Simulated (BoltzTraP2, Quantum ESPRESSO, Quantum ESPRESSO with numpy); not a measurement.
# Strain and the band edges of AlP, part 2 of 2

Aim: how do the band edges of AlP move and split under small strains?

Quantum ESPRESSO 7.5; DFT LDA, scalar-relativistic, plane waves, GBRV ultrasoft pseudopotentials.

So far. Step 6 (Ground state of the strained cell: uniform, -1 %): The run ends at a pressure of 1.91 GPa. Step 8 (Ground state of the strained cell: along z, +1 %): The run ends at a pressure of -1.71 GPa.

The database entry behind the starting cell differs from later determinations by our own check (0.1 to 0.3 % short, probably kX units), so it need not match the best structure at ambient conditions.

## Step 10: Ground state of the strained cell: along z, -1 %

The same strain reversed: the difference of the two runs gives the linear term.

The cell differs from the one that the last finished run ended in (a 3.874 → 3.835 Å, b 3.874 → 3.835 Å, α 60.2 → 59.8°, β 60.2 → 59.8°, γ 59.7 → 60.3°).

scf.in

```
&control
   calculation = 'scf'
   prefix = 'x'
   outdir = './tmp'
   pseudo_dir = './pseudo'
   tprnfor = .true.
   tstress = .true.
/
&system
   ibrav = 0
   nat = 2
   ntyp = 2
   ecutwfc = 40.0
   ecutrho = 240.0
   occupations = 'fixed'
   nbnd = 6
/
&electrons
   conv_thr = 1.0d-10
   mixing_beta = 0.7
   electron_maxstep = 100
/
ATOMIC_SPECIES
 Al     26.9815  Al.upf
 P      30.9738  P.upf
CELL_PARAMETERS angstrom
     0.000000000    2.725500000    2.698245000
     2.725500000    0.000000000    2.698245000
     2.725500000    2.725500000    0.000000000
ATOMIC_POSITIONS crystal
 Al     0.000000000   0.000000000   0.000000000
 P      0.250000000   0.250000000   0.250000000
K_POINTS automatic
 6 6 6 0 0 0
```

Launch:

```sh
$ OMP_NUM_THREADS=1 mpirun -n 4 pw.x -nk 4 -in scf.in > scf.out
```

What it wrote:

```text
[banner, memory and clock lines left out]
Program PWSCF v.7.5

     Message from routine setup:
     using ibrav=0 with symmetry is DISCOURAGED, use correct ibrav instead

     G-vector sticks info

     bravais-lattice index     =            0
     lattice parameter (alat)  =       7.2475  a.u.
     unit-cell volume          =     270.5206 (a.u.)^3
     number of atoms/cell      =            2
     number of atomic types    =            2
     number of electrons       =         8.00
[...]
atom    2 type  2   force =     0.00000000   -0.00000000   -0.00000000

     Total force =     0.000000     Total SCF correction =     0.000000

     Computing stress (Cartesian axis) and pressure

          total   stress  (Ry/bohr**3)                   (kbar)     P=        0.18
[...]
-0.00000000  -0.00001311  -0.00000000           -0.00       -1.93       -0.00
   0.00000000   0.00000000   0.00002989            0.00        0.00        4.40

     XML data file, charge density, pseudopotentials, collected wavefunctions
[key lines of the parts left out:]
!    total energy              =     -22.29265216 Ry
convergence has been achieved in   9 iterations
```

Run time: 2.1 s. Hardware: 4 MPI ranks of Arm Neoverse V2, shared host; peak memory 0.28 GiB; 8.2 s of CPU time.

The run ends at a pressure of 0.02 GPa.

## Step 11: Strained cell: along z, -1 %

bands.in

```
&control
  verbosity = 'high'
   calculation = 'bands'
   prefix = 'x'
   outdir = './tmp'
   pseudo_dir = './pseudo'
/
&system
  nbnd = 12
   ibrav = 0
   nat = 2
   ntyp = 2
   ecutwfc = 40.0
   ecutrho = 240.0
   occupations = 'fixed'
/
&electrons
  diago_full_acc = .true.
  diago_thr_init = 1.0d-9
   conv_thr = 1.0d-10
   mixing_beta = 0.7
   electron_maxstep = 100
/
ATOMIC_SPECIES
 Al     26.9815  Al.upf
 P      30.9738  P.upf
CELL_PARAMETERS angstrom
     0.000000000    2.725500000    2.698245000
     2.725500000    0.000000000    2.698245000
     2.725500000    2.725500000    0.000000000
ATOMIC_POSITIONS crystal
 Al     0.000000000   0.000000000   0.000000000
 P      0.250000000   0.250000000   0.250000000
K_POINTS crystal
 4
   0.000000000  0.500000000  0.500000000 1
   0.500000000  0.000000000  0.500000000 1
   0.500000000  0.500000000  0.000000000 1
   0.000000000  0.000000000  0.000000000 1
```

Launch:

```sh
$ OMP_NUM_THREADS=1 mpirun -n 4 pw.x -nk 4 -in bands.in > bands.out
```

What it wrote:

```text
[banner, memory and clock lines left out]
Program PWSCF v.7.5

     Atomic positions and unit cell read from directory:
     ./tmp/x.save/

     Message from routine setup:
     using ibrav=0 with symmetry is DISCOURAGED, use correct ibrav instead

     G-vector sticks info

     bravais-lattice index     =            0
     lattice parameter (alat)  =       7.2475  a.u.
     unit-cell volume          =     270.5206 (a.u.)^3
     number of atoms/cell      =            2
     number of atomic types    =            2
     number of electrons       =         8.00
[...]
-4.2342  -0.4767   2.8298   2.8309   6.4081   7.3212  15.8578  16.0281
    16.8629  16.9275  17.0522  17.8423

          k = 0.0000 0.7036 0.0000 (  1150 PWs)   bands (ev):

    -4.2342  -0.4767   2.8298   2.8309   6.4081   7.3212  15.8578  16.0281
    16.8629  16.9275  17.0522  17.8423

          k = 0.0000 0.0000 0.7107 (  1162 PWs)   bands (ev):

    -4.1956  -0.4062   2.7589   2.7589   6.3545   7.2289  15.9267  15.9267
    16.9662  17.0145  17.0145  17.8090

          k = 0.0000 0.0000 0.0000 (  1179 PWs)   bands (ev):

    -6.6491   4.9634   4.9634   5.0108   8.1732   9.4338   9.4462   9.4462
    13.6967  13.8774  14.9524  17.0229

     XML data file, pseudopotentials, collected wavefunctions
```

Run time: 1.1 s. Hardware: 4 MPI ranks; peak memory 0.28 GiB; 4 s of CPU time.

From the highest filled level of the list; bands 1 to 4 are filled. Levels at the listed points:

```
 k1   k2   k3  band 2 (eV)  band 3 (eV)  band 4 (eV)  band 5 (eV)  band 6 (eV)  band 7 (eV)
  0  0.5  0.5       -5.487       -2.181        -2.18        1.397         2.31        10.85
0.5    0  0.5       -5.487       -2.181        -2.18        1.397         2.31        10.85
0.5  0.5    0       -5.417       -2.252       -2.252        1.344        2.218        10.92
  0    0    0      -0.0474      -0.0474            0        3.162        4.423        4.435
```

## Step 12: Ground state of the strained cell: shear along [111], +1 %

A shear along [111] gives the trigonal potential and C44. The ions follow it, since the sublattices can shift against each other.

The cell differs from the one that the last finished run ended in (a 3.835 → 3.893 Å, b 3.835 → 3.893 Å, c 3.854 → 3.893 Å, α 59.8 → 58.7°, β 59.8 → 58.7°, γ 60.3 → 58.7°).

relax.in

```
&control
   calculation = 'relax'
   prefix = 'x'
   outdir = './tmp'
   pseudo_dir = './pseudo'
   tprnfor = .true.
   tstress = .true.
   forc_conv_thr = 2.0d-05
   etot_conv_thr = 1.0d-07
   nstep = 40
/
&system
   ibrav = 0
   nat = 2
   ntyp = 2
   ecutwfc = 40.0
   ecutrho = 240.0
   occupations = 'fixed'
   nbnd = 6
/
&electrons
   conv_thr = 1.0d-10
   mixing_beta = 0.7
   electron_maxstep = 100
/
&ions
/
ATOMIC_SPECIES
 Al     26.9815  Al.upf
 P      30.9738  P.upf
CELL_PARAMETERS angstrom
     0.054510000    2.752755000    2.752755000
     2.752755000    0.054510000    2.752755000
     2.752755000    2.752755000    0.054510000
ATOMIC_POSITIONS crystal
 Al     0.000000000   0.000000000   0.000000000
 P      0.250000000   0.250000000   0.250000000
K_POINTS automatic
 6 6 6 0 0 0
```

Launch:

```sh
$ OMP_NUM_THREADS=1 mpirun -n 4 pw.x -nk 4 -in relax.in > relax.out
```

What it wrote:

```text
[banner, memory and clock lines left out]
Program PWSCF v.7.5

     Message from routine setup:
     using ibrav=0 with symmetry is DISCOURAGED, use correct ibrav instead

     G-vector sticks info

     bravais-lattice index     =            0
     lattice parameter (alat)  =       7.3574  a.u.
     unit-cell volume          =     273.1717 (a.u.)^3
     number of atoms/cell      =            2
     number of atomic types    =            2
     number of electrons       =         8.00
[...]
Gradient error          =      3.9E-08 Ry/Bohr

     bfgs converged in   5 scf cycles and   4 bfgs steps
     (criteria: energy <  1.0E-07 Ry, force <  2.0E-05 Ry/Bohr)

     End of BFGS Geometry Optimization

     Final energy             =     -22.2919323634 Ry

     File ./tmp/x.bfgs deleted, as requested
Begin final coordinates

ATOMIC_POSITIONS (crystal)
Al               0.0014071961        0.0014071961        0.0014071961
P                0.2485928039        0.2485928039        0.2485928039
End final coordinates

     XML data file, charge density, pseudopotentials, collected wavefunctions
[key lines of the parts left out:]
!    total energy              =     -22.29193236 Ry
convergence has been achieved in   4 iterations
```

Wall time 5.5 s (4 MPI ranks); peak memory 0.28 GiB; 22 s of CPU time.

## Step 13: Strained cell: shear along [111], +1 %

Changes to bands.in since step 11:

```diff
@@ -27,8 +27,8 @@
 CELL_PARAMETERS angstrom
-     0.000000000    2.725500000    2.698245000
-     2.725500000    0.000000000    2.698245000
-     2.725500000    2.725500000    0.000000000
+     0.054510000    2.752755000    2.752755000
+     2.752755000    0.054510000    2.752755000
+     2.752755000    2.752755000    0.054510000
 ATOMIC_POSITIONS crystal
- Al     0.000000000   0.000000000   0.000000000
- P      0.250000000   0.250000000   0.250000000
+ Al     0.001407196   0.001407196   0.001407196
+ P      0.248592804   0.248592804   0.248592804
 K_POINTS crystal
```

Launch:

```sh
$ OMP_NUM_THREADS=1 mpirun -n 4 pw.x -nk 4 -in bands.in > bands.out
```

What it wrote:

```text
[banner, memory and clock lines left out]
Program PWSCF v.7.5

     Atomic positions and unit cell read from directory:
     ./tmp/x.save/

     Message from routine setup:
     using ibrav=0 with symmetry is DISCOURAGED, use correct ibrav instead

     G-vector sticks info

     bravais-lattice index     =            0
     lattice parameter (alat)  =       7.3574  a.u.
     unit-cell volume          =     273.1717 (a.u.)^3
     number of atoms/cell      =            2
     number of atomic types    =            2
     number of electrons       =         8.00
[...]
-4.2898  -0.5109   2.6175   2.8574   6.2920   7.2249  15.6985  15.7062
    16.7434  16.8175  16.8806  17.7690

          k =-0.0071 0.7144-0.0071 (  1166 PWs)   bands (ev):

    -4.2898  -0.5109   2.6175   2.8574   6.2920   7.2249  15.6985  15.7062
    16.7434  16.8175  16.8806  17.7690

          k =-0.0071-0.0071 0.7144 (  1166 PWs)   bands (ev):

    -4.2898  -0.5109   2.6175   2.8574   6.2920   7.2249  15.6985  15.7062
    16.7434  16.8175  16.8806  17.7690

          k = 0.0000 0.0000 0.0000 (  1183 PWs)   bands (ev):

    -6.6850   4.7174   4.9736   4.9736   7.9143   9.1775   9.4632   9.4632
    13.6902  13.6902  14.7991  16.9811

     XML data file, pseudopotentials, collected wavefunctions
```

It took 1.1 s on 4 MPI ranks; peak memory 0.28 GiB; 4.1 s of CPU time.

From the highest filled level of the list; bands 1 to 4 are filled. Levels at the listed points:

```
 k1   k2   k3  band 2 (eV)  band 3 (eV)  band 4 (eV)  band 5 (eV)  band 6 (eV)  band 7 (eV)
  0  0.5  0.5       -5.484       -2.356       -2.116        1.318        2.251        10.72
0.5    0  0.5       -5.484       -2.356       -2.116        1.318        2.251        10.72
0.5  0.5    0       -5.484       -2.356       -2.116        1.318        2.251        10.72
  0    0    0      -0.2561            0            0        2.941        4.204         4.49
```

## Step 14: Ground state of the strained cell: shear along [111], -1 %

The same strain reversed: the difference of the two runs gives the linear term.

The cell differs from the one that the last finished run ended in (a 3.893 → 3.816 Å, b 3.893 → 3.816 Å, c 3.893 → 3.816 Å, α 58.7 → 61.3°, β 58.7 → 61.3°, γ 58.7 → 61.3°).

Changes to relax.in since step 12:

```diff
@@ -31,5 +31,5 @@
 CELL_PARAMETERS angstrom
-     0.054510000    2.752755000    2.752755000
-     2.752755000    0.054510000    2.752755000
-     2.752755000    2.752755000    0.054510000
+    -0.054510000    2.698245000    2.698245000
+     2.698245000   -0.054510000    2.698245000
+     2.698245000    2.698245000   -0.054510000
 ATOMIC_POSITIONS crystal
```

Launch:

```sh
$ OMP_NUM_THREADS=1 mpirun -n 4 pw.x -nk 4 -in relax.in > relax.out
```

What it wrote:

```text
[banner, memory and clock lines left out]
Program PWSCF v.7.5

     Message from routine setup:
     using ibrav=0 with symmetry is DISCOURAGED, use correct ibrav instead

     G-vector sticks info

     bravais-lattice index     =            0
     lattice parameter (alat)  =       7.2117  a.u.
     unit-cell volume          =     273.1706 (a.u.)^3
     number of atoms/cell      =            2
     number of atomic types    =            2
     number of electrons       =         8.00
[...]
Gradient error          =      6.7E-06 Ry/Bohr

     bfgs converged in   5 scf cycles and   4 bfgs steps
     (criteria: energy <  1.0E-07 Ry, force <  2.0E-05 Ry/Bohr)

     End of BFGS Geometry Optimization

     Final energy             =     -22.2919362770 Ry

     File ./tmp/x.bfgs deleted, as requested
Begin final coordinates

ATOMIC_POSITIONS (crystal)
Al              -0.0015744977       -0.0015744977       -0.0015744977
P                0.2515744977        0.2515744977        0.2515744977
End final coordinates

     XML data file, charge density, pseudopotentials, collected wavefunctions
[key lines of the parts left out:]
!    total energy              =     -22.29193628 Ry
convergence has been achieved in   3 iterations
```

Elapsed: 5.1 s, on 4 MPI ranks; peak memory 0.28 GiB.

The relaxation ends 2.3 meV an atom lower, with a largest force of 3.0e-4 eV/Å.

## Step 15: Strained cell: shear along [111], -1 %

Changes to bands.in since step 13:

```diff
@@ -27,8 +27,8 @@
 CELL_PARAMETERS angstrom
-     0.054510000    2.752755000    2.752755000
-     2.752755000    0.054510000    2.752755000
-     2.752755000    2.752755000    0.054510000
+    -0.054510000    2.698245000    2.698245000
+     2.698245000   -0.054510000    2.698245000
+     2.698245000    2.698245000   -0.054510000
 ATOMIC_POSITIONS crystal
- Al     0.001407196   0.001407196   0.001407196
- P      0.248592804   0.248592804   0.248592804
+ Al    -0.001574498  -0.001574498  -0.001574498
+ P      0.251574498   0.251574498   0.251574498
 K_POINTS crystal
```

Launch:

```sh
$ OMP_NUM_THREADS=1 mpirun -n 4 pw.x -nk 4 -in bands.in > bands.out
```

What it wrote:

```text
[banner, memory and clock lines left out]
Program PWSCF v.7.5

     Atomic positions and unit cell read from directory:
     ./tmp/x.save/

     Message from routine setup:
     using ibrav=0 with symmetry is DISCOURAGED, use correct ibrav instead

     G-vector sticks info

     bravais-lattice index     =            0
     lattice parameter (alat)  =       7.2117  a.u.
     unit-cell volume          =     273.1706 (a.u.)^3
     number of atoms/cell      =            2
     number of atomic types    =            2
     number of electrons       =         8.00
[...]
-4.2896  -0.5107   2.6136   2.8617   6.2906   7.2264  15.6419  15.7714
    16.7234  16.8196  16.8865  17.7726

          k = 0.0071 0.7002 0.0071 (  1158 PWs)   bands (ev):

    -4.2896  -0.5107   2.6136   2.8617   6.2906   7.2264  15.6419  15.7714
    16.7234  16.8196  16.8865  17.7726

          k = 0.0071 0.0071 0.7002 (  1158 PWs)   bands (ev):

    -4.2896  -0.5107   2.6136   2.8617   6.2906   7.2264  15.6419  15.7714
    16.7234  16.8196  16.8865  17.7726

          k = 0.0000 0.0000 0.0000 (  1193 PWs)   bands (ev):

    -6.6848   4.8076   4.8076   5.0491   7.9374   9.2155   9.2155   9.6501
    13.6905  13.6905  14.7994  16.9810

     XML data file, pseudopotentials, collected wavefunctions
```

It took 1.1 s on 4 MPI ranks; peak memory 0.28 GiB; 4.1 s of CPU time.

From the highest filled level of the list; bands 1 to 4 are filled. Levels at the listed points:

```
 k1   k2   k3  band 2 (eV)  band 3 (eV)  band 4 (eV)  band 5 (eV)  band 6 (eV)  band 7 (eV)
  0  0.5  0.5        -5.56       -2.436       -2.188        1.242        2.177        10.59
0.5    0  0.5        -5.56       -2.436       -2.188        1.242        2.177        10.59
0.5  0.5    0        -5.56       -2.436       -2.188        1.242        2.177        10.59
  0    0    0      -0.2415      -0.2415            0        2.888        4.166        4.166
```

## Step 16: Deformation potentials

Levels of different cells share no zero. Differences between bands need none; single edges are taken against the potential at the nuclei.

This step: DFT LDA, scalar-relativistic, plane waves, GBRV ultrasoft pseudopotentials (Quantum ESPRESSO with numpy post-processing).

This step gave:

```yaml
bulk_modulus: 86.7 GPa
conduction_volume_potential: 3.962 eV, from the electrostatic potential at the nuclei
valence_volume_potential: 2.063 eV, from the electrostatic potential at the nuclei
c11: 129.8 GPa
c12: 64.9 GPa
c44: 61.7 GPa
shear_deformation_potential_b: -1.593 eV (Bir-Pikus, valence band at Γ)
shear_deformation_potential_d: -4.789 eV (Bir-Pikus, valence band at Γ)
u_of_the_x_valleys: 5.305 eV, Herring-Vogt Xi_u of that conduction valley
effective_acoustic_potentials: 5.45, 6.87 eV, electrons and holes, as the scattering model takes them: the volume part, with a shear part where a uniaxial potential or b and d were obtained; below cubic symmetry the r.m.s. over the strain directions that were run, each counted once
volume_deformation_potential_of_the_gap: 1.9 eV, dE_gap/dlnV
pressure_coefficient_of_the_gap: -21.9 meV/GPa
```

Central differences at +-0.01; hydro per unit volume strain; trig: xy = yz = xz; mean over a degenerate set; potential at the nuclei: smooth potential under a Gaussian of 0.2 Å, mean over atoms; neither reference gives absolute potentials. Deformation, by row:

```
strain        band  point  kx (Å⁻¹)  ky (Å⁻¹)  kz (Å⁻¹)  dE/d(strain), from the electrostatic potential at the nuclei (eV)  the same from the deepest semicore band (eV)  lowest branch less the mean (eV)  highest branch less the mean (eV)
 hydro  conduction      X    -1.153         0         0                                                              3.962                                             -                                 -                                  -
 hydro     valence      Γ         0         0         0                                                              2.063                                             -                                 0                                  0
    zz  conduction      X    -1.153         0         0                                                              2.192                                             -                                 -                                  -
    zz  conduction      X         0         0    -1.153                                                              7.497                                             -                                 -                                  -
    zz     valence      Γ         0         0         0                                                              2.063                                             -                            -3.186                              1.593
  trig  conduction      X    -1.153         0         0                                                              0.065                                             -                                 -                                  -
  trig     valence      Γ         0         0         0                                                             -0.002                                             -                            -16.59                              8.295
```

One per cent more volume, by uniform scaling, moves the gap of 1.43 eV by +19 meV.

## Step 17: Summary of results

| Item | Value |
| --- | --- |
| bulk modulus | 86.7 GPa |
| conduction volume potential | 3.962 eV, from the electrostatic potential at the nuclei |
| valence volume potential | 2.063 eV, from the electrostatic potential at the nuclei |
| C11 | 129.8 GPa |
| C12 | 64.9 GPa |
| C44 | 61.7 GPa |
| shear deformation potential b | -1.593 eV (Bir-Pikus, valence band at Γ) |
| shear deformation potential d | -4.789 eV (Bir-Pikus, valence band at Γ) |
| Ξu of the X valleys | 5.305 eV, Herring-Vogt Xi_u of that conduction valley |
| effective acoustic potentials | 5.45, 6.87 eV, electrons and holes, as the scattering model takes them: the volume part, with a shear part where a uniaxial potential or b and d were obtained; below cubic symmetry the r.m.s. over the strain directions that were run, each counted once |
| volume deformation potential of the gap | 1.9 eV, dE_gap/dlnV |
| pressure coefficient of the gap | -21.9 meV/GPa |

In words: The gap changes by 1.90 eV per unit of uniform volume strain, and by -22 meV per GPa of hydrostatic pressure. Uniform shrinking of the cell narrows the gap. A stretch along a cube axis splits the equivalent conduction valleys, which repopulates them and changes the conductivity mass. Differences between bands need no reference. Shifts of a single edge depend on the reference, and the one used here is not absolute. Without spin–orbit coupling the valence top is threefold; the coupling would split off one band and change the heavy-hole masses.

[Launcher and loader lines and one remark on files are left out of these logs.]

[Logs are printed without paths, hosts, clocks, repeated set-up lines and the standing remarks that a program may print on its own settings, such as how far it seeks lower states.]

[Hosts, paths, dates, database ids (printed as entryN), source tags and the programs' standing remarks are cut or masked in the printed files.]
